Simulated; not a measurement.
# V3Si (Pm-3n): phonon-mediated transition temperature

Aim: the phonon-mediated transition temperature of V3Si (Pm-3n) at ambient pressure, over a range of μ*. The cell shown first is a relaxed one, from steps not shown here.

Calculated with an electronic-structure code; DFT PBEsol, scalar-relativistic, plane waves, PAW; PAW set soft_1, in the first sound run; inputs show where later runs differ.

**Measured values to reproduce.**

For V3Si (high-quality single crystal showing a martensitic transition), “Electron-phonon coupling and superconductivity-induced distortion of the phonon lineshape in V3Si” (2019, arxiv:1904.08611) gives, by dilatometry (thermal expansion): superconducting transition temperature 16.8 K.

Most raw output is cut from this account.

In doubt: the program doubts the meshes or the phonons of the coupling sums (step 2), which bears on λ, Tc and transport values.

## Step 1: The cell after earlier relaxation steps

It takes space group Pm-3n (No. 223, cubic). The conventional cell has a = 4.649 Å, b = 4.649 Å, c = 4.649 Å, α = 90.00°, β = 90.00°, γ = 90.00°. Nearest to V lie 2 V at 2.32 Å and 4 Si at 2.60 Å. Si has 12 V at 2.60 Å nearest. Farther neighbours are not listed.

Structure file:

```cif
data_structure
_symmetry_space_group_name_H-M 'Pm-3n'
_symmetry_Int_Tables_number 223
_cell_length_a 4.6491
_cell_length_b 4.6491
_cell_length_c 4.6491
_cell_angle_alpha 90.000
_cell_angle_beta 90.000
_cell_angle_gamma 90.000
_cell_volume 100.48
loop_
_atom_site_label
_atom_site_type_symbol
_atom_site_symmetry_multiplicity
_atom_site_Wyckoff_symbol
_atom_site_fract_x
_atom_site_fract_y
_atom_site_fract_z
_atom_site_occupancy
V1 V 6 c 0.25000 0.00000 0.50000 1
Si1 Si 2 a 0.00000 0.00000 0.00000 1
```

## Step 2: Resistivity: PBEsol at its own relaxed cell

The run that gives the couplings also evaluates McMillan's and Allen and Dynes's formulas and, where asked, the Eliashberg equations, over a range of μ*.

Contents of input.yaml:

```yaml
crystal:
  lattice:
    - [4.6490796069, 0.0, 0.0]
    - [0.0, 4.6490796069, 0.0]
    - [0.0, 0.0, 4.6490796069]
  atoms:
    - { symbol: V, position: [0.25, 0.0, 0.5] }
    - { symbol: V, position: [0.5, 0.75, 0.0] }
    - { symbol: V, position: [0.75, 0.0, 0.5] }
    - { symbol: V, position: [0.5, 0.25, 0.0] }
    - { symbol: V, position: [0.0, 0.5, 0.75] }
    - { symbol: V, position: [0.0, 0.5, 0.25] }
    - { symbol: Si, position: [0.0, 0.0, 0.0] }
    - { symbol: Si, position: [0.5, 0.5, 0.5] }
kpoints:
  mp_grid: { grid: [6, 6, 6] }
hamiltonian:
  xc: pbesol
  pseudopotentials: { kind: paw, paw: { folder: soft_1 }, xc_functional: pbe }
scf:
  occupations: { method: methfessel_paxton, width: 0.2 }
output:
  eigenvalues: true
phonons:
  method: dfpt
  qmesh: [2, 2, 2]
  temperatures: { t_max: 1000, t_step: 50 }
  qpath:
    path:
      - [[0.0, 0.0, 0.0], [0.0, 0.5, 0.0], [0.5, 0.5, 0.0], [0.0, 0.0, 0.0], [0.5, 0.5, 0.5], [0.0, 0.5, 0.0]]
      - [[0.5, 0.5, 0.5], [0.5, 0.5, 0.0]]
    npoints: 10
  electrical_resistivity:
    mesh: [8, 8, 8]
    temperatures: [20.0, 50.0, 80.0, 100.0, 150.0, 200.0, 273.0, 300.0, 400.0, 500.0, 600.0, 800.0]
  superconductivity: { mesh: [8, 8, 8], eliashberg_equations: false }
```

Run with:

```bash
dft run input.yaml --threads 8 --pin off --max-ram 20480MiB --backend cpu --events-out ev --progress --plain --runs-dir out
```

The job ended after 11 min (8 threads of Arm Neoverse V1, shared host; peak memory 9.1 GiB; 78 min of CPU time).

This run has no spin polarisation, although V can carry a moment.

This step gave:

| Quantity | Value |
| --- | --- |
| volume per atom | 12.56 Å³/atom |
| metallic on mesh | yes |
| gap on the k-mesh | 0 eV |
| zero point energy | 0.3394 eV/cell |
| share of imaginary modes in the plain interpolation between solved wavevectors | 5.00e-4 |
| highest frequency, solved or plainly interpolated | 360.8 cm⁻¹ |
| Debye temperature (second moment) | 449 K |
| resistivity at 300 K | 173.7 μΩ cm |
| coupling constant λ | 2.269 |
| density of states at the Fermi level | 8.017 states/eV a spin and cell |
| log mean phonon energy ħω_log | 18.06 meV |
| transport coupling constant λ_tr | 2.104, 2.104, 2.104 (xx, yy, zz) |
| Drude plasma energy | 3.639, 3.639, 3.639 eV (xx, yy, zz) |
| resistivity times mean free path | 7.66, 7.66, 7.66 × 10⁻¹⁶ Ω m² (xx, yy, zz) |
| second-moment phonon energy ħω₂ | 21.54 meV |

Transition temperatures:

| μ* | McMillan Tc (K) | Allen–Dynes Tc (K) |
| --- | --- | --- |
| 0.08 | 34 | 42.2 |
| 0.1 | 32.7 | 39.9 |
| 0.12 | 31.4 | 37.8 |
| 0.13 | 30.7 | 36.7 |
| 0.14 | 30.1 | 35.7 |
| 0.16 | 28.7 | 33.7 |
| 0.2 | 26.1 | 30 |

## Step 3: Electron–phonon run: the database cell, unrelaxed

The base functional is run at the starting cell, unrelaxed, so that the lattice constant is the database's and not the functional's.

This step: DFT PBE, scalar-relativistic, plane waves, PAW; PAW set soft_1.

Changes to input.yaml since step 2:

```diff
@@ -2,5 +2,5 @@
   lattice:
-    - [4.6490796069, 0.0, 0.0]
-    - [0.0, 4.6490796069, 0.0]
-    - [0.0, 0.0, 4.6490796069]
+    - [4.732, 0.0, 0.0]
+    - [0.0, 4.732, 0.0]
+    - [0.0, 0.0, 4.732]
   atoms:
@@ -17,4 +17,4 @@
 hamiltonian:
-  xc: pbesol
-  pseudopotentials: { kind: paw, paw: { folder: soft_1 }, xc_functional: pbe }
+  xc: pbe
+  pseudopotentials: { kind: paw, paw: { folder: soft_1 } }
 scf:
```

Wall time 11 min (8 threads); peak memory 9.6 GiB.

This step gave:

| Quantity | Value |
| --- | --- |
| volume per atom | 13.24 Å³/atom |
| zero point energy | 0.3183 eV/cell |
| share of imaginary modes in the plain interpolation between solved wavevectors | 0 |
| highest frequency, solved or plainly interpolated | 332.3 cm⁻¹ |
| Debye temperature (second moment) | 419 K |
| resistivity at 300 K | 194.3 μΩ cm |
| coupling constant λ | 2.124 |
| density of states at the Fermi level | 8.564 states/eV a spin and cell |
| log mean phonon energy ħω_log | 18.04 meV |
| transport coupling constant λ_tr | 2.033, 2.033, 2.033 (xx, yy, zz) |
| Drude plasma energy | 3.442, 3.442, 3.442 eV (xx, yy, zz) |
| resistivity times mean free path | 8.064, 8.064, 8.064 × 10⁻¹⁶ Ω m² (xx, yy, zz) |
| second-moment phonon energy ħω₂ | 20.74 meV |

Transition temperatures:

```csv
μ*,McMillan Tc (K),Allen–Dynes Tc (K)
0.08,32.7,39.5
0.1,31.3,37.3
0.12,30,35.3
0.13,29.4,34.3
0.14,28.7,33.4
0.16,27.4,31.5
0.2,24.7,27.9
```

## Step 4: Coupling and resistivity: PseudoDojo files

Another set of potentials is tried, at its own relaxed cell, which can differ from that of the runs before.

This step: DFT PBE, scalar-relativistic, plane waves, PseudoDojo norm-conserving pseudopotentials.

Changes to input.yaml since step 3:

```diff
@@ -2,5 +2,5 @@
   lattice:
-    - [4.732, 0.0, 0.0]
-    - [0.0, 4.732, 0.0]
-    - [0.0, 0.0, 4.732]
+    - [4.7003058104, 0.0, 0.0]
+    - [0.0, 4.7003058104, 0.0]
+    - [0.0, 0.0, 4.7003058104]
   atoms:
@@ -18,3 +18,3 @@
   xc: pbe
-  pseudopotentials: { kind: paw, paw: { folder: soft_1 } }
+  pseudopotentials: { kind: nc, accuracy: standard }
 scf:
```

Elapsed: 41 min, on 8 threads; peak memory 7.9 GiB; 5.3 h of CPU time.

Numbers from this step:

```
volume per atom                                   : 12.98 Å³/atom
zero point energy                                 : 0.3306 eV/cell
highest frequency, solved or plainly interpolated : 345.9 cm⁻¹
Debye temperature (second moment)                 : 435 K
resistivity at 300 K                              : 175 μΩ cm
coupling constant λ                               : 1.972
density of states at the Fermi level              : 8.211 states/eV a spin and cell
log mean phonon energy ħω_log                     : 19.13 meV
transport coupling constant λ_tr                  : 1.889, 1.889, 1.889 (xx, yy, zz)
Drude plasma energy                               : 3.503, 3.503, 3.503 eV (xx, yy, zz)
resistivity times mean free path                  : 7.986, 7.986, 7.986 × 10⁻¹⁶ Ω m² (xx, yy, zz)
second-moment phonon energy ħω₂                   : 21.85 meV
```

Transition temperatures:

| μ* | McMillan Tc (K) | Allen–Dynes Tc (K) |
| --- | --- | --- |
| 0.08 | 33 | 39.2 |
| 0.1 | 31.6 | 37 |
| 0.12 | 30.2 | 34.9 |
| 0.13 | 29.5 | 33.9 |
| 0.14 | 28.8 | 32.9 |
| 0.16 | 27.3 | 31 |
| 0.2 | 24.5 | 27.3 |

The Eliashberg function α²F has structure finer than the step of the table below, so its rows give means over 1 meV, whole bins alone (the curve runs from 0.167 to 42.7 meV). Peaks (meV: height): α²F 17.6: 1.11, 21.3: 1.70, 22.6: 2.00, 24.3: 1.03, 26.3: 2.05, 42.0: 0.941; α²F tr 17.6: 1.19, 22.6: 1.84, 24.3: 1.07, 26.3: 1.92, 26.9: 1.65, 42.0: 0.970.

Table of Eliashberg function α²F by phonon energy; means over each step:

| phonon energy (meV) | α²F | α²F tr |
| --- | --- | --- |
| 1 | 6.6e-5 | 1.6e-5 |
| 2 | 7.6e-4 | 3.5e-4 |
| 3 | 0.00384 | 0.00179 |
| 4 | 0.0228 | 0.0105 |
| 5 | 0.0387 | 0.0195 |
| 6 | 0.0563 | 0.0303 |
| 7 | 0.0748 | 0.0443 |
| 8 | 0.0962 | 0.0623 |
| 9 | 0.114 | 0.0795 |
| 10 | 0.130 | 0.0979 |
| 11 | 0.149 | 0.121 |
| 12 | 0.198 | 0.170 |
| 13 | 0.339 | 0.291 |
| 14 | 0.500 | 0.458 |
| 15 | 0.726 | 0.722 |
| 16 | 0.906 | 0.956 |
| 17 | 0.994 | 1.07 |
| 18 | 1.04 | 1.10 |
| 19 | 0.876 | 0.911 |
| 20 | 0.955 | 0.963 |
| 21 | 1.33 | 1.24 |
| 22 | 1.50 | 1.43 |
| 23 | 1.28 | 1.22 |
| 24 | 0.936 | 0.949 |
| 25 | 0.690 | 0.687 |
| 26 | 1.57 | 1.55 |
| 27 | 1.58 | 1.56 |
| 28 | 1.37 | 1.25 |
| 29 | 0.688 | 0.620 |
| 30 | 0.538 | 0.516 |
| 31 | 0.192 | 0.202 |
| 32 | 0.0412 | 0.0477 |
| 33 | 8.3e-4 | 0.00103 |
| 34 | 0 | 0 |
| 35 | 0 | 0 |
| 36 | 0 | 0 |
| 37 | 0 | 0 |
| 38 | 3.0e-4 | 2.7e-4 |
| 39 | 0.0568 | 0.0692 |
| 40 | 0.247 | 0.280 |
| 41 | 0.544 | 0.586 |
| 42 | 0.619 | 0.635 |

The Eliashberg function α²F has structure finer than the step of the table below, so its rows give means over 1 meV, whole bins alone (the curve runs from 0.167 to 42.7 meV). Peaks (meV: height): α²F 17.6: 1.11, 21.3: 1.70, 22.6: 2.00, 24.3: 1.03, 26.3: 2.05, 42.0: 0.941; V 21.3: 1.62, 22.6: 1.94, 24.3: 0.998, 26.3: 1.98; Si 17.6: 0.116, 28.0: 0.114, 39.7: 0.250, 42.0: 0.722.

Table of Eliashberg function α²F by phonon energy; means over each step:

```
phonon energy (meV)      α²F        V       Si
                  1   6.6e-5   6.6e-5        0
                  2   7.6e-4   6.6e-4   9.9e-5
                  3  0.00384  0.00328   5.6e-4
                  4   0.0228   0.0196  0.00325
                  5   0.0387   0.0332  0.00550
                  6   0.0563   0.0483  0.00790
                  7   0.0748   0.0644   0.0104
                  8   0.0962   0.0830   0.0132
                  9    0.114   0.0984   0.0154
                 10    0.130    0.113   0.0175
                 11    0.149    0.129   0.0200
                 12    0.198    0.173   0.0248
                 13    0.339    0.305   0.0340
                 14    0.500    0.453   0.0472
                 15    0.726    0.655   0.0719
                 16    0.906    0.806   0.0997
                 17    0.994    0.887    0.107
                 18     1.04    0.949   0.0894
                 19    0.876    0.822   0.0539
                 20    0.955    0.903   0.0517
                 21     1.33     1.27   0.0605
                 22     1.50     1.45   0.0454
                 23     1.28     1.24   0.0369
                 24    0.936    0.908   0.0276
                 25    0.690    0.667   0.0221
                 26     1.57     1.52   0.0493
                 27     1.58     1.51   0.0727
                 28     1.37     1.28   0.0867
                 29    0.688    0.656   0.0323
                 30    0.538    0.519   0.0190
                 31    0.192    0.187  0.00574
                 32   0.0412   0.0403   9.2e-4
                 33   8.3e-4   8.2e-4   1.4e-5
                 34        0        0        0
                 35        0        0        0
                 36        0        0        0
                 37        0        0        0
                 38   3.0e-4   3.4e-5   2.6e-4
                 39   0.0568  0.00649   0.0503
                 40    0.247   0.0317    0.216
                 41    0.544   0.0891    0.455
                 42    0.619    0.137    0.482
```

## Step 5: Summary of results

| Property | Result |
| --- | --- |
| meshes | q 2×2×2, k 6×6×6, scattering 8×8×8 |
| coupling constant λ | 1.97 |
| log mean phonon energy ħω_log | 19.1 meV |
| Allen–Dynes Tc at μ* = 0.1 | 37 K |
| Allen–Dynes Tc at μ* = 0.13 | 33.9 K |

What this shows: In the last run (PBE, q 2×2×2, k 6×6×6, scattering 8×8×8), with λ = 2.0 and ħω_log = 19.1 meV, Tc at μ* = 0.13 is 30 K by McMillan's formula and 34 K by Allen and Dynes's. Raising μ* from 0.10 to 0.16 lowers the Allen–Dynes value from 37 to 31 K. By the run's own test λ is not converged in the fine mesh: it moves by 38 % between the two finest. The run's transport test calls it not converged in the mesh; ρ(300 K) moves by 3 % in the component that moves most. λ of these runs moves by 37 to 42 % between their two finest meshes, and Tc by more, so small gaps between the runs or to the measured value rank nothing. In 1 of the runs shown the interpolated phonons dip below zero somewhere, which the program warns of. These meshes are coarse. Over the runs, λ takes the values 2.27, 2.12 and 1.97, in the order shown. μ* is a typed number, phonons are harmonic, and spin fluctuations are left out; at μ* = 0.13 McMillan's formula turns 1 % in λ into about 0.76 % in Tc.

Calculation against experiment:

```
                                                   quantity  measured  Allen–Dynes, PBEsol, q 2×2×2, fine 8×8×8  Allen–Dynes, PBE, q 2×2×2, fine 8×8×8, database cell  Allen–Dynes, PBE, q 2×2×2, fine 8×8×8, PseudoDojo files
superconducting transition temperature (μ* = 0.13) (kelvin)      16.8                          36.70 (+118.5 %)                                      34.30 (+104.2 %)                                         33.90 (+101.8 %)
```

Measured values from arxiv:1904.08611 (2019).

How well it matches: For the superconducting transition temperature, of the levels listed nearest comes Allen–Dynes, PBE, q 2×2×2, fine 8×8×8, PseudoDojo files (+101.8 %) and farthest Allen–Dynes, PBEsol, q 2×2×2, fine 8×8×8 (+118.5 %). The magnetic state of these runs (no moments) need not be that of the sample, so the match is not graded. Limits of convergence are named above.

[Logs are printed without paths, hosts, clocks, repeated set-up lines and the standing remarks that a program may print on its own settings, such as how far it seeks lower states.]

[Hosts, paths, dates, database ids (printed as entryN), source tags and the programs' standing remarks are cut or masked in the printed files.]
